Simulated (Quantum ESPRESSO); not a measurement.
# The (110) face of fcc Sr (8-atom slab): surface electronic structure

How far below the vacuum do the levels of the (110) face of fcc Sr (8-atom slab) lie, and where along the normal do they sit?

Method: DFT, PBEsol, plane waves, ultrasoft GBRV pseudopotentials, scalar-relativistic, in Quantum ESPRESSO 7.5.

This is a report of a sequence of runs, with most program output left out.

**1. Starting point**

Symmetry: Fm-3m, No. 225, cubic system. Conventional cell: a = 6.085 Å, b = 6.085 Å, c = 6.085 Å, α = 90.00°, β = 90.00°, γ = 90.00°. Nearest to Sr lie 12 Sr at 4.30 Å.

**2. The crystal that the slab is cut from**

The crystal itself, as given and without relaxation, is the reference for what the surface changes.

Input file scf.in:

```
&control
  calculation = 'scf'
  prefix = 'pes'
  outdir = './tmp'
  pseudo_dir = './pp'
  tprnfor = .true.
  tstress = .true.
/
&system
  ibrav = 0
  nat = 1
  ntyp = 1
  ecutwfc = 40.0
  ecutrho = 200.0
  occupations = 'smearing'
  nbnd = 9
  smearing = 'fd'
  degauss = 0.00367
/
&electrons
  conv_thr = 6e-09
  mixing_beta = 0.5
  electron_maxstep = 120
/
ATOMIC_SPECIES
Sr 87.6200 sr_pbesol_v1.uspp.F.UPF
CELL_PARAMETERS angstrom
 0.000000000 3.042350000 3.042350000
 3.042350000 0.000000000 3.042350000
 3.042350000 3.042350000 0.000000000
ATOMIC_POSITIONS crystal
Sr 0.000000000 0.000000000 0.000000000
K_POINTS automatic
6 6 6 0 0 0
```

Launch:

```sh
> OMP_NUM_THREADS=1 mpirun -n 4 pw.x -nk 4 -in scf.in > scf.out
```

The job ended after 2.3 s (4 MPI ranks of Arm Neoverse V1, shared host; 8.8 s of CPU time).

Numbers from this step:

| Property | Result |
| --- | --- |
| free energy | -953.1735 eV |
| Fermi energy | 4.889 eV |
| pressure | -0.866 GPa |
| gap on the k-mesh | 0.05385 eV |

The run ends at a pressure of -0.87 GPa.

**3. Relaxing the atoms**

System of this step: Sr. The cell holds 8 atoms: 8 Sr. Its edges and angles: a = 6.085 Å, b = 4.303 Å, c = 28.059 Å, α = 90.0°, β = 90.0°, γ = 90.0°. It derives from Sr. How the cell was made: stoichiometric; both faces alike. Regions: L1, 1 atom (1 Sr); L2, 1 atom (1 Sr); L3, 1 atom (1 Sr); mid, 2 atoms (2 Sr); rest, 3 atoms (3 Sr). Vacuum lies along c.

The cut or typed positions aren't at rest, and spectra shift with geometry, so the relaxation comes first. 2 atoms are held to stand for the bulk.

Input file relax.in:

```
&control
  calculation = 'relax'
  prefix = 'pes'
  outdir = './tmp'
  pseudo_dir = './pp'
  tprnfor = .true.
  nstep = 45
  forc_conv_thr = 0.00117
/
&system
  ibrav = 0
  nat = 8
  ntyp = 1
  ecutwfc = 40.0
  ecutrho = 200.0
  occupations = 'smearing'
  nbnd = 48
  smearing = 'fd'
  degauss = 0.00367
/
&electrons
  conv_thr = 4.8e-08
  mixing_beta = 0.3
  electron_maxstep = 120
  mixing_mode = 'local-TF'
/
&ions
/
ATOMIC_SPECIES
Sr 87.6200 sr_pbesol_v1.uspp.F.UPF
CELL_PARAMETERS angstrom
 6.084700000 0.000000000 0.000000000
 0.000000000 4.302532632 0.000000000
 0.000000000 0.000000000 28.058864210
ATOMIC_POSITIONS crystal
Sr 1.000000000 0.000000000 0.768344151
Sr 0.500000000 0.500000000 0.691674394
Sr 1.000000000 0.000000000 0.615004636
Sr 0.500000000 0.500000000 0.538334879 0 0 0
Sr 1.000000000 0.000000000 0.461665121 0 0 0
Sr 0.500000000 0.500000000 0.384995364
Sr 1.000000000 0.000000000 0.308325606
Sr 0.500000000 0.500000000 0.231655849
K_POINTS automatic
6 8 1 0 0 0
```

Launch:

```sh
> OMP_NUM_THREADS=1 mpirun -n 4 pw.x -nk 4 -in relax.in > relax.out
```

Elapsed: 34 min, on 4 MPI ranks.

The run was cut off at its time limit.

**4. Self-consistent run**

The self-consistent run comes first.

Input file scf.in:

```
&control
  calculation = 'scf'
  prefix = 'pes'
  outdir = './tmp'
  pseudo_dir = './pp'
  tprnfor = .true.
/
&system
  ibrav = 0
  nat = 8
  ntyp = 1
  ecutwfc = 40.0
  ecutrho = 200.0
  occupations = 'smearing'
  nbnd = 65
  smearing = 'fd'
  degauss = 0.00367
/
&electrons
  conv_thr = 4.8e-08
  mixing_beta = 0.3
  electron_maxstep = 120
  mixing_mode = 'local-TF'
/
ATOMIC_SPECIES
Sr 87.6200 sr_pbesol_v1.uspp.F.UPF
CELL_PARAMETERS angstrom
 6.084700210 0.000000000 0.000000000
 0.000000000 4.302534110 0.000000000
 0.000000000 0.000000000 28.058864850
ATOMIC_POSITIONS crystal
Sr 1.000000000 0.000000000 0.761955500
Sr 0.500000000 0.500000000 0.689355220
Sr 1.000000000 0.000000000 0.616519640
Sr 0.500000000 0.500000000 0.538334880
Sr 1.000000000 0.000000000 0.461665120
Sr 0.500000000 0.500000000 0.383480360
Sr 1.000000000 0.000000000 0.310644780
Sr 0.500000000 0.500000000 0.238044500
K_POINTS automatic
6 10 1 0 0 0
```

Launch:

```sh
> OMP_NUM_THREADS=1 mpirun -n 4 pw.x -nk 4 -in scf.in > scf.out
```

Wall time 5 min (4 MPI ranks); 20 min of CPU time.

Numbers from this step:

| Quantity | Value |
| --- | --- |
| free energy | -7624.1323 eV |
| Fermi energy | 2.080 eV |

**5. Planar potential and vacuum level**

pp.x writes the bare plus Hartree potential and average.x takes its planar mean, whose flat part in the vacuum is the vacuum level.

Input file pp.in:

```
&inputpp
  prefix = 'pes'
  outdir = './tmp'
  filplot = 'v.dat'
  plot_num = 11
/
```

Input file average.in:

```
1
v.dat
1.0
400
3
3.779
```

Launch:

```sh
> OMP_NUM_THREADS=1 pp.x -in pp.in > pp.out
> OMP_NUM_THREADS=1 average.x < average.in > average.out
```

Wall time 2.9 s (1 MPI rank).

Numbers from this step:

| Item | Value |
| --- | --- |
| work function, upper face | 2.603 eV |
| work function, lower face | 2.603 eV |

The planar mean, electrostatic potential oscillates, so the rows of the table below give means over windows of 2.1 Å about each position, cut where the curve ends. Its maxima inside the range that stand out by 2 % of the span (Å: eV): 7.7: -1.27, 9.8: -1.10, 11.9: -0.592, 14.0: -0.790, 16.2: -0.592, 18.3: -1.10, 20.3: -1.27. Its minima: 6.7: -8.34, 8.7: -8.02, 10.7: -8.05, 13.0: -8.02, 15.1: -8.02, 17.3: -8.05, 19.4: -8.02, 21.4: -8.34.

From the Fermi level. The planar mean, electrostatic potential by z; means over each step:

z (Å), planar mean, electrostatic potential (eV) and a bar from the least value:
```
     1.05       2.60 ##############################
     3.15       2.55 ##############################
     5.25       0.60 #####################
     7.35      -4.46 
     9.45      -4.25 #
    11.55      -3.70 ###
    13.65      -3.90 ##
    15.75      -3.76 ###
    17.85      -4.19 #
    19.95      -4.33 #
    22.05      -2.83 #######
    24.15       2.40 #############################
    26.25       2.60 ##############################
```

**6. Projected DOS and spectra**

projwfc.x splits the states by atom and shell, which the spectra need, since each shell has its own cross section.

Input file projwfc.in:

```
&projwfc
  prefix = 'pes'
  outdir = './tmp'
  filpdos = 'pes'
  ngauss = 0
  degauss = 0.01102
  DeltaE = 0.05
  Emin = -27.92
  Emax = 14.08
/
```

Launch:

```sh
> OMP_NUM_THREADS=1 mpirun -n 4 projwfc.x -in projwfc.in > projwfc.out
```

It took 5.2 s on 4 MPI ranks; 21 s of CPU time.

This step gave:

```
zero of energy                                 : Fermi level
share of occupied states in no projected shell : 6.00e-4 of the occupied states in the window
DOS at the Fermi level                         : 11.80 states/eV/cell
```

The DOS has structure finer than the step of the table below, so its rows give means over 1 eV, whole bins alone (the curve runs from -21.2 to 2.22 eV). Peaks (eV: height): total -19.2: 40.8, -18.6: 112, 0.7: 20.7; Sr 4d 0.5: 16.1; Sr 5p -18.5: 1.66, -1.3: 2.58, 0.1: 5.30, 2.0: 1.89; Sr 5s -3.0: 1.38, -2.6: 1.58, -1.7: 1.64, -1.2: 1.70; Sr 4p -19.2: 40.1, -18.6: 109.

Table of DOS by E, zero at the Fermi level; means over each step; values in states/eV/cell:

| E (eV) | total | Sr 4d | Sr 5p | Sr 5s | Sr 4p |
| --- | --- | --- | --- | --- | --- |
| -20 | 0.0264 | 1.4e-4 | 2.0e-4 | 4.7e-5 | 0.0261 |
| -19 | 34.3 | 0.257 | 0.430 | 0.0730 | 33.5 |
| -18 | 13.7 | 0.0925 | 0.232 | 0.0246 | 13.3 |
| -17 | 0 | 0 | 0 | 0 | 0 |
| -16 | 0 | 0 | 0 | 0 | 0 |
| -15 | 0 | 0 | 0 | 0 | 0 |
| -14 | 0 | 0 | 0 | 0 | 0 |
| -13 | 0 | 0 | 0 | 0 | 0 |
| -12 | 0 | 0 | 0 | 0 | 0 |
| -11 | 0 | 0 | 0 | 0 | 0 |
| -10 | 0 | 0 | 0 | 0 | 0 |
| -9 | 0 | 0 | 0 | 0 | 0 |
| -8 | 0 | 0 | 0 | 0 | 0 |
| -7 | 0 | 0 | 0 | 0 | 0 |
| -6 | 0 | 0 | 0 | 0 | 0 |
| -5 | 0 | 0 | 0 | 0 | 0 |
| -4 | 0.0525 | 1.2e-4 | 0.00528 | 0.0470 | 0 |
| -3 | 1.67 | 0.0539 | 0.529 | 1.09 | 0 |
| -2 | 3.67 | 0.563 | 1.65 | 1.45 | 0 |
| -1 | 6.60 | 2.90 | 2.23 | 1.45 | 0 |
| 0 | 12.3 | 8.27 | 3.38 | 0.562 | 0 |
| 1 | 18.4 | 14.7 | 3.20 | 0.256 | 0 |

Simulated valence spectra by photon energy, shown to 13 eV, since a deeper line would dwarf them at some energies; the 100 % can be that line's tail at the edge; this run's widths, added to any smearing of the DOS itself: Gaussian 0.1 eV, Lorentzian 0.05 eV. Intensity against binding energy, zero at the Fermi level; values in % of the maximum within 13 eV:

| binding energy (eV) | 21.2 eV | 100 eV | 150 eV | 1486.7 eV | 5414.7 eV |
| --- | --- | --- | --- | --- | --- |
| -1 | 0.457 | 0.565 | 0.511 | 0.645 | 0.680 |
| 0 | 61.3 | 52.9 | 59.1 | 57.9 | 37.3 |
| 1 | 64.3 | 90.3 | 72.0 | 82.7 | 99.2 |
| 2 | 12.4 | 47.9 | 23.4 | 36.4 | 72.9 |
| 3 | 2.18 | 33.4 | 12.1 | 21.9 | 57.2 |
| 4 | 0.125 | 0.595 | 0.310 | 0.626 | 1.15 |
| 5 | 0.0641 | 0.253 | 0.165 | 0.415 | 0.618 |
| 6 | 0.0404 | 0.191 | 0.136 | 0.404 | 0.569 |
| 7 | 0.0280 | 0.176 | 0.131 | 0.438 | 0.603 |
| 8 | 0.0206 | 0.182 | 0.139 | 0.500 | 0.682 |
| 9 | 0.0158 | 0.201 | 0.157 | 0.593 | 0.805 |
| 10 | 0.0125 | 0.236 | 0.186 | 0.725 | 0.982 |
| 11 | 0.0101 | 0.289 | 0.229 | 0.917 | 1.24 |
| 12 | - | 0.372 | 0.297 | 1.21 | 1.63 |

Maxima picked by a test of local sharpness, so broad peaks and shoulders can be missing; peaks within 0.45 eV of a curve's cut are left out. Valence peaks, by row:

| photon energy (eV) | binding energy (eV) | height (% of the maximum within 13 eV) | main shell | its share (%) |
| --- | --- | --- | --- | --- |
| 21.2 | 0.3503 | 100 | Sr 4d | 97.41 |
| 21.2 | 0.1003 | 96.77 | Sr 4d | 97.18 |
| 100 | 19.15 | 2115 | Sr 4p | 99.71 |
| 100 | 18.55 | 3516 | Sr 4p | 99.47 |
| 100 | 2.95 | 34.17 | Sr 5s | 93.03 |
| 100 | 2.55 | 43.78 | Sr 5s | 87.88 |
| 100 | 2.15 | 48.86 | Sr 5s | 80.56 |
| 100 | 1.65 | 62.65 | Sr 5s | 68.82 |
| 100 | 0.8503 | 93.95 | Sr 4d | 49.73 |
| 100 | 0.4003 | 100 | Sr 4d | 65.36 |
| 150 | 19.15 | 1545 | Sr 4p | 99.66 |
| 150 | 18.55 | 2935 | Sr 4p | 99.4 |
| 150 | 2.95 | 12.46 | Sr 5s | 83.79 |
| 150 | 2.55 | 17.45 | Sr 5s | 71.49 |
| 150 | 0.8003 | 80.5 | Sr 4d | 80.01 |
| 150 | 0.3503 | 100 | Sr 4d | 87.96 |
| 150 | 0.1503 | 94.23 | Sr 4d | 90.71 |
| 1487 | 19.15 | 5065 | Sr 4p | 99.88 |
| 1487 | 18.55 | 13300 | Sr 4p | 99.83 |
| 1487 | 2.95 | 22.58 | Sr 5s | 81.39 |
| 1487 | 2.55 | 30.01 | Sr 5s | 71.13 |
| 1487 | 1.65 | 50.01 | Sr 5s | 45.69 |
| 1487 | 0.8003 | 88.89 | Sr 4d | 63.65 |
| 1487 | 0.4003 | 100 | Sr 4d | 74.76 |
| 1487 | 0.1503 | 91.74 | Sr 4d | 79.03 |
| 5415 | 19.15 | 6673 | Sr 4p | 99.91 |
| 5415 | 18.55 | 18085 | Sr 4p | 99.87 |
| 5415 | 2.95 | 58.63 | Sr 5s | 91.89 |
| 5415 | 2.55 | 71.25 | Sr 5s | 87.59 |
| 5415 | 2.15 | 76 | Sr 5s | 82.81 |
| 5415 | 1.7 | 86.87 | Sr 5s | 77.44 |
| 5415 | 1.15 | 100 | Sr 5s | 69.84 |
| 5415 | 0.9503 | 99.27 | Sr 5s | 66.94 |
| 5415 | 0.4003 | 81.81 | Sr 5s | 53.36 |

The broadened DOS, unweighted empty DOS by E, zero at the Fermi level; read off at these points:

| E (eV) | broadened DOS, unweighted empty DOS (states/eV/cell) |
| --- | --- |
| -0.93 | 1.4e-4 |
| -0.83 | 9.8e-4 |
| -0.73 | 0.00562 |
| -0.53 | 0.104 |
| -0.43 | 0.337 |
| -0.33 | 0.910 |
| -0.23 | 2.07 |
| -0.13 | 3.99 |
| -0.03 | 6.63 |
| 0.07 | 9.68 |
| 0.17 | 12.7 |
| 0.27 | 15.3 |
| 0.37 | 17.3 |
| 0.47 | 18.7 |
| 0.57 | 19.5 |
| 0.77 | 19.8 |
| 0.87 | 19.6 |
| 0.97 | 19.0 |
| 1.07 | 18.2 |
| 1.17 | 17.2 |
| 1.37 | 14.8 |
| 1.47 | 13.7 |
| 1.57 | 12.7 |

The spectra weight each projected shell by its atomic cross section (Dirac–Hartree–Slater) and angular factor, for linear light with the analyser at 0° from the polarisation. Broadening, on top of any smearing of the DOS itself: a Gaussian of 0.1 eV and a Lorentzian of 0.05 eV plus 0 times the binding energy (full widths), Fermi edge at 300 K. Each atom is damped by exp[−depth/(λ cos θ)], θ = 0° from the normal, λ from the universal curve. Curves are cut 10 eV under the photon energy, above any shell that the free atom's threshold puts out of reach, or at the lower edge of the window: 11.2 eV at 21.2 eV, 21.2 eV at 100 eV, 21.2 eV at 150 eV, 21.2 eV at 1486.7 eV and 21.2 eV at 5414.7 eV. Dipole terms alone, which is rough above 3 keV; no background, satellites or final-state effects.

Share of each shell in the spectrum's area (%), by photon energy:

| shell | 21.2 eV | 100 eV | 150 eV | 1486.7 eV | 5414.7 eV |
| --- | --- | --- | --- | --- | --- |
| Sr 5s | 1.4 | 5.4 | 2.2 | 1.0 | 2.1 |
| Sr 4p | 0.0 | 90.0 | 90.7 | 97.1 | 97.1 |
| Sr 5p | 4.7 | 0.8 | 0.6 | 0.5 | 0.5 |
| Sr 4d | 93.8 | 3.9 | 6.6 | 1.5 | 0.4 |

Cross sections used, in Mb an electron:

| shell | 21.2 eV | 100 eV | 150 eV | 1486.7 eV | 5414.7 eV |
| --- | --- | --- | --- | --- | --- |
| Sr 5s | 0.031 | 0.011 | 0.0066 | 1.6e-4 | 1.2e-5 |
| Sr 4p | - | 0.056 | 0.046 | 0.0018 | 7.3e-5 |
| Sr 5p | 0.084 | 0.0027 | 0.0019 | 6.4e-5 | 2.6e-6 |
| Sr 4d | 2.5 | 0.023 | 0.028 | 2.4e-4 | 2.6e-6 |

At the Fermi level the DOS is 11.80 states/eV a cell, and on the broadened curves Sr 4d holds 59 % of the total there.

(Part 1 of 2 ends here.)

[Logs are printed without paths, hosts, clocks, repeated set-up lines and the standing remarks that a program may print on its own settings, such as how far it seeks lower states.]

[Hosts, paths, dates, database ids (printed as entryN), source tags and the programs' standing remarks are cut or masked in the printed files.]

[Maps of the electrostatic potential energy from the unnamed code leave out the sawtooth potential of an applied field or a dipole correction, so their vacuum need not be flat; work functions include it.]
